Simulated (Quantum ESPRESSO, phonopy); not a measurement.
# CaO: energy less the reference against volume, fitted and tested on a withheld row

System: CaO, 1 Ca and 1 O in the cell, space group Fm-3m. From the study “CaO (Fm-3m): phonons against volume”.

Method: DFT LDA, scalar-relativistic, plane waves, GBRV ultrasoft pseudopotentials (Quantum ESPRESSO 7.5). Settings shared by all rows: cutoff 45 Ry. The q-mesh is coarse, and the expansion can converge slowly with it. The printed pressures lie 0.11 GPa below −dE/dV of the same runs on average, in a series that spans 9.9 GPa: energy and stress disagree, as they do when the basis is incomplete, so the pressures are not converged.

Results; the value marked ? is withheld:

| volume (Å³/atom) | energy less the reference (meV/atom) |
| --- | --- |
| 12.662 | 5.46 |
| 12.857 | 1.44 |
| 13.053 | 0.00 |
| 13.249 | ? |
| 13.445 | 4.07 |
| 13.706 | 11.37 |

**Question.** Choose a law, fit it, and give the withheld energy less the reference (volume = 13.249 Å³/atom).

**Law.** Energy against volume follows the Birch–Murnaghan form, which is a polynomial in the Eulerian strain: second order (which fixes B′ at 4), a parabola in t = (V/13.249)^(−2/3) − 1. In symbols, E = c0 + c1 t + c2 t², with energy less the reference in meV/atom.

**Fit.** Least squares on 5 rows gives c0 = 0.92391, c1 = -208.308 and c2 = 11602.3.

| volume (Å³/atom) | t | computed | fit | computed − fit |
| --- | --- | --- | --- | --- |
| 12.662 | 0.030672 | 5.46 | 5.450 | 0.010 |
| 12.857 | 0.020224 | 1.44 | 1.457 | -0.017 |
| 13.053 | 0.0099856 | 0.00 | 0.001 | -0.001 |
| 13.445 | -0.0097424 | 4.07 | 4.055 | 0.015 |
| 13.706 | -0.022354 | 11.37 | 11.378 | -0.008 |

The slope vanishes at t = 0.008977, so the minimum lies at V = 13.249 × (1 + t)^(−3/2) = 13.07 Å³/atom. There B = V d²E/dV² = (4/9)(1 + t)² (d²E/dt²) / V = 129 GPa.

**Prediction.** At volume = 13.249 Å³/atom, t = 0, so the law predicts 0.924 meV/atom. The computed value is 0.94 meV/atom, 0.016 above the prediction. The row lies between fitted rows, so this is an interpolation. The miss is 1.4 times the rms residual of the fit, 0.012.

Wall times in the study that this comes from, which may hold more runs than are used here (LDA, CaO, cutoff 45 Ry), on shared hosts:

| program | run | atoms | k-mesh | supercell | hardware | runs | wall time |
| --- | --- | --- | --- | --- | --- | --- | --- |
| Quantum ESPRESSO's pw.x | SCF | 2 | 6×6×6 | – | 8 MPI ranks of Arm Neoverse V2 | 1 | 1.3 s |
| Quantum ESPRESSO's pw.x | cell relaxation | 2 | 8×8×8 | – | 8 MPI ranks of Arm Neoverse V2 | 1 | 6.1 s |
| Quantum ESPRESSO's pw.x | SCF | 2 | 8×8×8 | – | 8 MPI ranks of Arm Neoverse V2 | 6 | 1.8 to 1.9 s each |
| Quantum ESPRESSO's ph.x | phonons by linear response | 2 | 8×8×8 | – | 8 MPI ranks of Arm Neoverse V2 | 6 | 19 to 20 s each |
| Quantum ESPRESSO's pw.x | SCF | 16 in the unit cell | 3×3×3 | 2×2×2 | 4 MPI ranks of Arm Neoverse V2 | 7 | 43 to 50 s each |

Each time is that of one step. Some steps read the files of earlier runs, which need not all be listed here.

[Hosts, paths, dates, database ids (printed as entryN), source tags and the programs' standing remarks are cut or masked in the printed files.]

[A step with changed settings may run another functional than the one named; its input shows which.]
